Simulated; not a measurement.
**Ti_Sn (0) in a 72-atom cell of SnO2 (P4_2/mnm)**

How does the lattice of SnO2 (P4_2/mnm) respond to Ti_Sn at charge 0, and which states lie at the filling edge? The model is a cell of 72 host atoms with 1 Sn taken out and 1 Ti put in.

Main program and level: unnamed code; plane-wave PAW DFT, r2SCAN; relaxation and single points of a defect supercell.

**1. Starting point**

The cell holds 72 atoms: 23 Sn, 48 O and 1 Ti. Cell: a = 9.516 Å, b = 9.516 Å, c = 9.602 Å, α = 90.0°, β = 90.0°, γ = 90.0°. It derives from SnO2 (space group P4_2/mnm). Nearest the centre at fractional (0.500, 0.500, 0.667): Ti68 at 0.00 Å, O71 at 2.06 Å, O18 at 2.06 Å, O28 at 2.07 Å, O45 at 2.07 Å, O34 at 2.07 Å, O51 at 2.07 Å, Sn62 at 3.20 Å.

The host's dielectric constants go in as inputs: (4.60, 4.60, 4.91) for the electrons alone, (13.48, 13.48, 10.42) with the ions, from a response run on this crystal (DFPT, PBEsol) at that run's own cell.

The cell's shortest repeat is 9.5 Å.

**2. Relaxing the atoms, r2SCAN**

Random displacements of about 0.05 Å break the site symmetry at the start, so that the relaxation can reach a distorted minimum if there is one. Forces are taken at one point at (¼, ¼, ¼).

q0.relax/input.yaml reads:

```yaml
crystal:
  lattice:
    - [9.51550307, 0.0, 0.0]
    - [0.0, 9.51550307, 0.0]
    - [0.0, 0.0, 9.60204439]
  atoms:
    - { symbol: Sn, position: [0.25, 0.25, 0.16666667] }
    - { symbol: Sn, position: [0.0, 0.0, 0.0] }
    - { symbol: O, position: [0.09702862, 0.40297138, 0.16666667] }
    - { symbol: O, position: [0.40297138, 0.09702862, 0.16666667] }
    - { symbol: O, position: [0.15297138, 0.15297138, 0.0] }
    - { symbol: O, position: [0.34702862, 0.34702862, 0.0] }
    - { symbol: Sn, position: [0.25, 0.25, 0.5] }
    - { symbol: Sn, position: [0.0, 0.0, 0.33333333] }
    - { symbol: O, position: [0.09702862, 0.40297138, 0.5] }
    - { symbol: O, position: [0.40297138, 0.09702862, 0.5] }
    - { symbol: O, position: [0.15297138, 0.15297138, 0.33333333] }
    - { symbol: O, position: [0.34702862, 0.34702862, 0.33333333] }
    - { symbol: Sn, position: [0.25, 0.25, 0.83333333] }
    - { symbol: Sn, position: [0.0, 0.0, 0.66666667] }
    - { symbol: O, position: [0.09702862, 0.40297138, 0.83333333] }
    - { symbol: O, position: [0.40297138, 0.09702862, 0.83333333] }
    - { symbol: O, position: [0.15297138, 0.15297138, 0.66666667] }
    - { symbol: O, position: [0.34702862, 0.34702862, 0.66666667] }
    - { symbol: Sn, position: [0.25, 0.75, 0.16666667] }
    - { symbol: Sn, position: [0.0, 0.5, 0.0] }
    - { symbol: O, position: [0.09702862, 0.90297138, 0.16666667] }
    - { symbol: O, position: [0.40297138, 0.59702862, 0.16666667] }
    - { symbol: O, position: [0.15297138, 0.65297138, 0.0] }
    - { symbol: O, position: [0.34702862, 0.84702862, 0.0] }
    - { symbol: Sn, position: [0.25, 0.75, 0.5] }
    - { symbol: Sn, position: [0.0, 0.5, 0.33333333] }
    - { symbol: O, position: [0.09702862, 0.90297138, 0.5] }
    - { symbol: O, position: [0.40297138, 0.59702862, 0.5] }
    - { symbol: O, position: [0.15297138, 0.65297138, 0.33333333] }
    - { symbol: O, position: [0.34702862, 0.84702862, 0.33333333] }
    - { symbol: Sn, position: [0.25, 0.75, 0.83333333] }
    - { symbol: Sn, position: [0.0, 0.5, 0.66666667] }
    - { symbol: O, position: [0.09702862, 0.90297138, 0.83333333] }
    - { symbol: O, position: [0.40297138, 0.59702862, 0.83333333] }
    - { symbol: O, position: [0.15297138, 0.65297138, 0.66666667] }
    - { symbol: O, position: [0.34702862, 0.84702862, 0.66666667] }
    - { symbol: Sn, position: [0.75, 0.25, 0.16666667] }
    - { symbol: Sn, position: [0.5, 0.0, 0.0] }
    - { symbol: O, position: [0.59702862, 0.40297138, 0.16666667] }
    - { symbol: O, position: [0.90297138, 0.09702862, 0.16666667] }
    - { symbol: O, position: [0.65297138, 0.15297138, 0.0] }
    - { symbol: O, position: [0.84702862, 0.34702862, 0.0] }
    - { symbol: Sn, position: [0.75, 0.25, 0.5] }
    - { symbol: Sn, position: [0.5, 0.0, 0.33333333] }
    - { symbol: O, position: [0.59702862, 0.40297138, 0.5] }
    - { symbol: O, position: [0.90297138, 0.09702862, 0.5] }
    - { symbol: O, position: [0.65297138, 0.15297138, 0.33333333] }
    - { symbol: O, position: [0.84702862, 0.34702862, 0.33333333] }
    - { symbol: Sn, position: [0.75, 0.25, 0.83333333] }
    - { symbol: Sn, position: [0.5, 0.0, 0.66666667] }
    - { symbol: O, position: [0.59702862, 0.40297138, 0.83333333] }
    - { symbol: O, position: [0.90297138, 0.09702862, 0.83333333] }
    - { symbol: O, position: [0.65297138, 0.15297138, 0.66666667] }
    - { symbol: O, position: [0.84702862, 0.34702862, 0.66666667] }
    - { symbol: Sn, position: [0.75, 0.75, 0.16666667] }
    - { symbol: Sn, position: [0.5, 0.5, 0.0] }
    - { symbol: O, position: [0.59702862, 0.90297138, 0.16666667] }
    - { symbol: O, position: [0.90297138, 0.59702862, 0.16666667] }
    - { symbol: O, position: [0.65297138, 0.65297138, 0.0] }
    - { symbol: O, position: [0.84702862, 0.84702862, 0.0] }
    - { symbol: Sn, position: [0.75, 0.75, 0.5] }
    - { symbol: Sn, position: [0.5, 0.5, 0.33333333] }
    - { symbol: O, position: [0.59702862, 0.90297138, 0.5] }
    - { symbol: O, position: [0.90297138, 0.59702862, 0.5] }
    - { symbol: O, position: [0.65297138, 0.65297138, 0.33333333] }
    - { symbol: O, position: [0.84702862, 0.84702862, 0.33333333] }
    - { symbol: Sn, position: [0.75, 0.75, 0.83333333] }
    - { symbol: Ti, position: [0.5, 0.5, 0.66666667] }
    - { symbol: O, position: [0.59702862, 0.90297138, 0.83333333] }
    - { symbol: O, position: [0.90297138, 0.59702862, 0.83333333] }
    - { symbol: O, position: [0.65297138, 0.65297138, 0.66666667] }
    - { symbol: O, position: [0.84702862, 0.84702862, 0.66666667] }
  host:
    repeats: [2, 2, 3]
    atoms:
      - { symbol: Sn, position: [0.5, 0.5, 0.5] }
      - { symbol: Sn, position: [0.0, 0.0, 0.0] }
      - { symbol: O, position: [0.19405723, 0.80594277, 0.5] }
      - { symbol: O, position: [0.80594277, 0.19405723, 0.5] }
      - { symbol: O, position: [0.30594277, 0.30594277, 0.0] }
      - { symbol: O, position: [0.69405723, 0.69405723, 0.0] }
basis:
  ecutwfc: 500
  xc_grid: 2
hamiltonian:
  xc: r2scan
  pseudopotentials: { kind: paw, paw: { folder: soft_1 } }
kpoints:
  mp_grid: { grid: [1, 1, 1], shift: [0.25, 0.25, 0.25] }
scf:
  occupations: { method: fixed }
  max_iter: 100
output:
  forces: true
  charged_corrections:
    epsilon: [4.6, 4.6, 4.91]
    static_epsilon: [13.48, 13.48, 10.42]
    defect_position: [0.5, 0.5, 0.666667]
relax:
  f_tol: 0.02
  max_steps: 80
  random_displacement: { amplitude: 0.05, seed: 6411 }
checkpoint:
  write: "../q0.relax.run"
  compress: false
  write_wavefunctions: true
  write_every: 100000
```

Launch:

```console
dft run input.yaml --threads 4 --pin off --max-ram 15073MiB --backend cpu --events-out ev --progress --plain --runs-dir out
```

Numbers of over 12 decimals in the logs are rounded to 6 here.

Output:

```text
[... repeated set-up lines and file paths are left out, and long positions are rounded to six places ...]
Engine: dft, aarch64-unknown-linux-gnu
Pseudopotentials: kind: paw
Pseudopotential: Sn, paw, valence charge 14, recommended cutoff 500 eV (meta_gga), soft_1/Sn.paw
Pseudopotential: O, paw, valence charge 6, recommended cutoff 500 eV (meta_gga), soft_1/O.paw
Pseudopotential: Ti, paw, valence charge 12, recommended cutoff 500 eV (meta_gga), soft_1/Ti.paw
Functional definition: r2SCAN
  parameter k0 = 0.174
  parameter k1 = 0.065
  parameter a1 = 4.9479
  exchange = r2scan_x(k0 = k0, k1 = k1, a1 = a1)
  correlation = r2scan_c
Crystal: 72 atoms, lattice volume = 869.415 Å³
Basis set: ecut = 500 eV, 22119 PW (Γ), exchange–correlation on 144×144×144 points (8 copies of the dense FFT grid, shifted against one another)
Bands: 383, of which v1, the nominal top of the filled ones, is band 311 counted from 1 (310 counted from 0)
Symmetry: 1 space group operations
k-points: 1
Non-local potential: Sn, projectors of the file, l = 0: 2, l = 1: 2, l = 2: 2, l = 3: 1
Non-local potential: O, projectors of the file, l = 0: 2, l = 1: 2, l = 2: 1
Non-local potential: Ti, projectors of the file, l = 0: 3, l = 1: 2, l = 2: 3, l = 3: 1
PAW form: soft (Blöchl's): semilocal exchange-correlation on the pseudo side does not see the compensation charge
PAW frozen core: Sn, regenerated for the run's functional (the file was generated under x = pbe(κ = 0.804, μ = 0.219515), c = pbe(β = 0.066725))
PAW frozen core: O, regenerated for the run's functional (the file was generated under x = pbe(κ = 0.804, μ = 0.219515), c = pbe(β = 0.066725))
PAW frozen core: Ti, regenerated for the run's functional (the file was generated under x = pbe(κ = 0.804, μ = 0.219515), c = pbe(β = 0.066725))
PAW one-centre angular grid: Sn, 590 points (default); XC on 160 Gauss nodes
PAW one-centre angular grid: O, 302 points (default); XC on 160 Gauss nodes
PAW one-centre angular grid: Ti, 590 points (default); XC on 160 Gauss nodes
Initial density: superposition of atomic densities (chi_scale 0.1, normalization cell, long waves kept (reshape's long-wave potential 0.05 eV rms))
Initial wavefunctions: pseudopotential atomic-orbital guess
Functional: x = r2scan, c = r2scan; τ floored in thin density (d = 2e-4 eV/Å³)
SCF iter   1: F=—  HF=-168701.435024 eV  |F-HF|=—  |Δ(HF+E_count)|=         —  Δρ=8.27e-2  dr2=4.83e1  dr2_τ=6.19e0  ethr=3.10e-3  ⟨swp⟩=4.0  Hψ=1216  notcnv=0  defer=69
preconditioner: auto → Resta (q_TF=auto, 2.580 Å⁻¹)  ε∞=3.3  [insulator: Δε(μ)=2.702 eV  Ē_g=20.490 eV  n_scr=250 (ndim 8)  ℏωp=31.2 eV  f_vac=0.000  ε∞_Penn≈3.3]
SCF iter   2: F=—  HF=-168697.061718 eV  |F-HF|=—  |Δ(HF+E_count)|=    4.37e0  Δρ=4.11e-2  dr2=8.49e0  dr2_τ=8.65e-1  ethr=3.10e-3  ⟨swp⟩=2.0  Hψ=610  notcnv=0  defer=68
SCF iter   3: F=—  HF=-168698.814567 eV  |F-HF|=—  |Δ(HF+E_count)|=    1.75e0  Δρ=1.87e-2  dr2=3.06e0  dr2_τ=2.21e-1  ethr=1.37e-3  ⟨swp⟩=3.0  Hψ=632  notcnv=0  defer=70
SCF iter   4: F=—  HF=-168698.659060 eV  |F-HF|=—  |Δ(HF+E_count)|=   1.56e-1  Δρ=7.75e-3  dr2=5.00e-1  dr2_τ=5.51e-2  ethr=4.92e-4  ⟨swp⟩=4.0  Hψ=635  notcnv=0  defer=69
SCF iter   5: F=—  HF=-168698.644864 eV  |F-HF|=—  |Δ(HF+E_count)|=   1.42e-2  Δρ=2.05e-3  dr2=2.35e-2  dr2_τ=3.46e-3  ethr=8.04e-5  ⟨swp⟩=3.0  Hψ=732  notcnv=0  defer=70
SCF iter   6: F=—  HF=-168698.653211 eV  |F-HF|=—  |Δ(HF+E_count)|=   8.35e-3  Δρ=6.75e-4  dr2=2.70e-3  dr2_τ=3.16e-4  ethr=3.78e-6  ⟨swp⟩=3.0  Hψ=629  notcnv=0  defer=70
SCF iter   7: F=—  HF=-168698.655417 eV  |F-HF|=—  |Δ(HF+E_count)|=   2.21e-3  Δρ=3.05e-4  dr2=6.44e-4  dr2_τ=7.39e-5  ethr=4.34e-7  ⟨swp⟩=2.0  Hψ=504  notcnv=0  defer=70
SCF iter   8: F=—  HF=-168698.655368 eV  |F-HF|=—  |Δ(HF+E_count)|=   4.95e-5  Δρ=7.36e-5  dr2=4.21e-5  dr2_τ=4.42e-6  ethr=1.04e-7  ⟨swp⟩=2.0  Hψ=627  notcnv=0  defer=70
SCF iter   9: F=-168698.655368 eV  HF=-168698.655369 eV  |F-HF|=9.67e-7  |Δ(HF+E_count)|=   1.25e-6  Δρ=2.11e-5  dr2=3.03e-6  dr2_τ=4.00e-7  ethr=1.61e-9  ⟨swp⟩=4.0  Hψ=1153  notcnv=0
SCF 1 converged in 9 iterations: F = -168698.655368 eV  dr2 = 3.03e-6
  greatest PAW one-centre occupation: 1.000 electrons in one spin orbital (limit 2), on the Ti atom at site 67 (counted from 0), in its partial waves of l = 0
relax step   1: F+E_penalty+E_count = -168698.65536783 eV  Δ(F+E_penalty+E_count) = +0.000e0 eV  max|allowed force component| = 1.661e0 eV/Å  Δτ_max = 0.0000 Å  (9 SCF iters, dr2 threshold 1.00e-5 eV, accepted)
[... the SCF cycles and remarks between the steps are left out from here to the last step ...]
relax step   2: F+E_penalty+E_count = -168700.20017237 eV  Δ(F+E_penalty+E_count) = -1.545e0 eV  max|allowed force component| = 7.980e-1 eV/Å  Δτ_max = 0.1140 Å  (7 SCF iters, dr2 threshold 1.00e-4 eV, accepted)
relax step   3: F+E_penalty+E_count = -168700.47700138 eV  Δ(F+E_penalty+E_count) = -2.768e-1 eV  max|allowed force component| = 1.359e-1 eV/Å  Δτ_max = 0.0496 Å  (6 SCF iters, dr2 threshold 3.98e-5 eV, accepted)
relax step   4: F+E_penalty+E_count = -168700.48284248 eV  Δ(F+E_penalty+E_count) = -5.841e-3 eV  max|allowed force component| = 1.127e-2 eV/Å  Δτ_max = 0.0090 Å  (6 SCF iters, dr2 threshold 1.15e-6 eV, accepted)
iter 1 solved again at ethr=1.25e-10 eV; its pass at ethr=3.10e-3 eV (dr2=7.77e-7 eV) is discarded
SCF iter   1: F=—  HF=-168700.482842 eV  |F-HF|=—  |Δ(HF+E_count)|=         —  Δρ=8.55e-6  dr2=7.78e-7  dr2_τ=8.49e-8  ethr=1.25e-10  ⟨swp⟩=1.0  Hψ=957  notcnv=0  defer=68
SCF iter   2: F=—  HF=-168700.482843 eV  |F-HF|=—  |Δ(HF+E_count)|=   1.27e-7  Δρ=5.32e-6  dr2=2.87e-7  dr2_τ=1.33e-8  ethr=1.25e-10  ⟨swp⟩=3.0  Hψ=674  notcnv=0  defer=68
SCF iter   3: F=—  HF=-168700.482843 eV  |F-HF|=—  |Δ(HF+E_count)|=   1.75e-7  Δρ=4.40e-6  dr2=1.82e-7  dr2_τ=1.58e-8  ethr=4.61e-11  ⟨swp⟩=2.0  Hψ=626  notcnv=0  defer=68
SCF iter   4: F=-168700.482843 eV  HF=-168700.482843 eV  |F-HF|=2.74e-9  |Δ(HF+E_count)|=   1.75e-8  Δρ=9.23e-7  dr2=6.54e-9  dr2_τ=6.78e-10  ethr=1.61e-11  ⟨swp⟩=2.0  Hψ=1146  notcnv=0
SCF 5 converged in 4 iterations: F = -168700.482843 eV  dr2 = 6.54e-9
relax step   5: F+E_penalty+E_count = -168700.48284268 eV  Δ(F+E_penalty+E_count) = -1.992e-7 eV  max|allowed force component| = 1.158e-2 eV/Å  Δτ_max = 0.0000 Å  (4 SCF iters, accepted)
NSCF: frozen V_eff on 1 k-points
the band table was solved once a step of the walk had ended and its energy, with any forces and stress, was formed, with the checks that follow a solve (1678 applications of the Hamiltonian). They found nothing against the state; [...]
iter 1 solved again at ethr=1.03e-12 eV; its pass at ethr=3.10e-3 eV (dr2=6.38e-9 eV) is discarded
SCF iter   1: F=—  HF=-168700.482843 eV  |F-HF|=—  |Δ(HF+E_count)|=         —  Δρ=9.22e-7  dr2=6.52e-9  dr2_τ=6.77e-10  ethr=1.03e-12  ⟨swp⟩=2.0  Hψ=1371  notcnv=0
SCF iter   2: F=-168700.482843 eV  HF=-168700.482843 eV  |F-HF|=2.04e-10  |Δ(HF+E_count)|=    0.00e0  Δρ=4.26e-7  dr2=1.65e-9  dr2_τ=1.92e-10  ethr=1.03e-12  ⟨swp⟩=3.0  Hψ=887  notcnv=0
SCF 6 converged in 2 iterations: F = -168700.482843 eV  dr2 = 1.65e-9
NSCF: frozen V_eff on 1 k-points
the band table was solved once a step of the walk had ended and its energy, with any forces and stress, was formed, with the checks that follow a solve (1203 applications of the Hamiltonian). They found nothing against the state; [...]
SCF converged after 2 iterations
Free energy (F): -168700.482843 eV
Harris-Foulkes:  -168700.482843 eV  (|F-HF|=2.04e-10)
Internal energy: -168700.482843 eV  (E = F + TS)
E sigma→0 (E₀):  -168700.482843 eV
Fermi energy:    8.688465 eV
--- Per-component energies (eV) ---
  E_band       = -2127.071790
  E_kinetic    = 12352.476919
  E_local      = -38364.618773  (includes V_loc(G=0)·N_el)
  E_nonlocal   = 5882.304604
  E_hartree    = 17364.904008
  E_xc         = -6150.999349
  E_vxc        = -6985.949851  (∫ρ·V_xc dr)
  E_paw        = -110167.346167  (= ΣΔE_a)
  E_vpaw       = -10179.868250  (= ΣTr[D̂ρ^β])
  E_aug_tail   = 0.014611  (compensation charges beyond the density's cutoff)
  E_vtau       = 438.761268  (kinetic-family band-sum trace: ∫τ·v_τ [+ j·A + Jᵃ·Aᵃ] dr)
  E_ewald      = -49632.344452
  E_core_change = 15.125757  (= ΣΔE_core)
  E_smearing   = -0.000000  (= −TS)
  E_closure    = 0.000000  (closes the sum)
  Σ components = -168700.482843   (vs F -168700.482843, Δ=0.00e0)
--- Forces (eV/Å), atoms counted from 1 ---
  atom   1  Sn    -0.00183984    -0.01155786    -0.00365780
  atom   2  Sn    -0.00099781     0.00069089    -0.00071569
  [... 15 atoms left out ...]
  atom  18  O      0.00259822     0.00078755     0.00195105
  [... 9 atoms left out ...]
  atom  28  O      0.00349325     0.00557070     0.00251002
  [... 5 atoms left out ...]
  atom  34  O     -0.00276981    -0.00108628    -0.00162784
  [... 10 atoms left out ...]
  atom  45  O      0.00091638     0.00442903     0.00251674
  [... 5 atoms left out ...]
  atom  51  O     -0.00116140    -0.00593540     0.00152166
  [... 1 atom left out ...]
  atom  53  O      0.00192524     0.00337919     0.00083106
  [... 2 atoms left out ...]
  atom  56  Sn     0.00265560     0.00148409     0.00332986
  [... 5 atoms left out ...]
  atom  62  Sn    -0.00050445    -0.00524185    -0.00607562
  [... 5 atoms left out ...]
  atom  68  Ti     0.00073715    -0.00067415    -0.00041191
  [... 2 atoms left out ...]
  atom  71  O     -0.00152345    -0.00121473    -0.00233260
  [... 1 atom left out ...]
  max |Σ_I F_I| component: 5.12e-4 eV/Å
--- Band table (eV) ---
  k-point 0: bands = ["-50.2641", "-25.4683", "-25.4238", "-25.3347", [... 375 left out ...] "20.5328", "20.5506", "20.7106", "20.7662"]
--- Relaxed structure (5 steps of the walk, 5 accepted, 0 SCFs on fresh bases) ---
  F+E_penalty+E_count = -168700.48284268 eV   max|allowed force component| = 1.158e-2 eV/Å
  atoms:
    - { symbol: Sn, position: [0.250426, 0.250215, 0.166912] }
    - { symbol: Sn, position: [0.000551, 0.000297, -0.000296] }
    [... 15 atoms left out ...]
    - { symbol: O, position: [0.351798, 0.351606, 0.666842] }
    [... 9 atoms left out ...]
    - { symbol: O, position: [0.405948, 0.594923, 0.508162] }
    [... 5 atoms left out ...]
    - { symbol: O, position: [0.405841, 0.594806, 0.825517] }
    [... 10 atoms left out ...]
    - { symbol: O, position: [0.595233, 0.405720, 0.508158] }
    [... 5 atoms left out ...]
    - { symbol: O, position: [0.595090, 0.405647, 0.825478] }
    [... 1 atom left out ...]
    - { symbol: O, position: [0.654640, 0.151517, 0.666806] }
    [... 2 atoms left out ...]
    - { symbol: Sn, position: [0.500519, 0.500295, -0.002156] }
    [... 5 atoms left out ...]
    - { symbol: Sn, position: [0.500562, 0.500329, 0.335861] }
    [... 5 atoms left out ...]
    - { symbol: Ti, position: [0.500551, 0.500297, 0.666840] }
    [... 2 atoms left out ...]
    - { symbol: O, position: [0.649245, 0.649001, 0.666851] }
    [... 1 atom left out ...]
```

The job ended after 2.3 min (4 threads of Arm Neoverse V2, shared host; peak memory 2.8 GiB).

The steps of the relaxation:

| step | energy less that of the first step (eV) | largest force component (eV/Å) |
| --- | --- | --- |
| 1 | 0.0000 | 1.6614 |
| 2 | -1.5448 | 0.7980 |
| 3 | -1.8216 | 0.1359 |
| 4 | -1.8275 | 0.0113 |
| 5 | -1.8275 | 0.0116 |

The atoms that moved most (Å, from the sites as typed, ahead of the random displacement, the mean shift of all atoms taken out):

| atom | dx | dy | dz | length |
| --- | --- | --- | --- | --- |
| O51 | -0.024 | 0.023 | -0.077 | 0.084 |
| O34 | 0.022 | -0.024 | -0.077 | 0.083 |
| O28 | 0.023 | -0.023 | 0.077 | 0.083 |
| O45 | -0.022 | 0.023 | 0.077 | 0.083 |
| O71 | -0.041 | -0.040 | 0.000 | 0.057 |
| O18 | 0.040 | 0.041 | 0.000 | 0.057 |
| Sn7 | 0.016 | 0.016 | 0.011 | 0.025 |
| Sn13 | 0.016 | 0.016 | -0.010 | 0.024 |

The largest force component ends at 0.0116 eV/Å, within the tolerance of 0.02 eV/Å. The energy fell by 1.83 eV, counted from the randomly displaced start.

Neighbours of Ti68 at the end:

| atom | distance (Å) |
| --- | --- |
| O51 | 1.985 |
| O34 | 1.986 |
| O28 | 1.986 |
| O45 | 1.986 |
| O71 | 2.001 |
| O18 | 2.001 |
| Sn62 | 3.178 |
| Sn56 | 3.178 |

[end of part 1 of 2]

[Logs are printed without paths, hosts, clocks, repeated set-up lines and the standing remarks that a program may print on its own settings, such as how far it seeks lower states.]

[Hosts, paths, dates, database ids (printed as entryN), source tags and the programs' standing remarks are cut or masked in the printed files.]

[A defect's name tells the site on which it was built; relaxed atoms can leave that site.]

[For some hosts the program warned that the k-mesh of the response run may be too coarse for force constants and the static dielectric constant; such warnings are not shown here.]
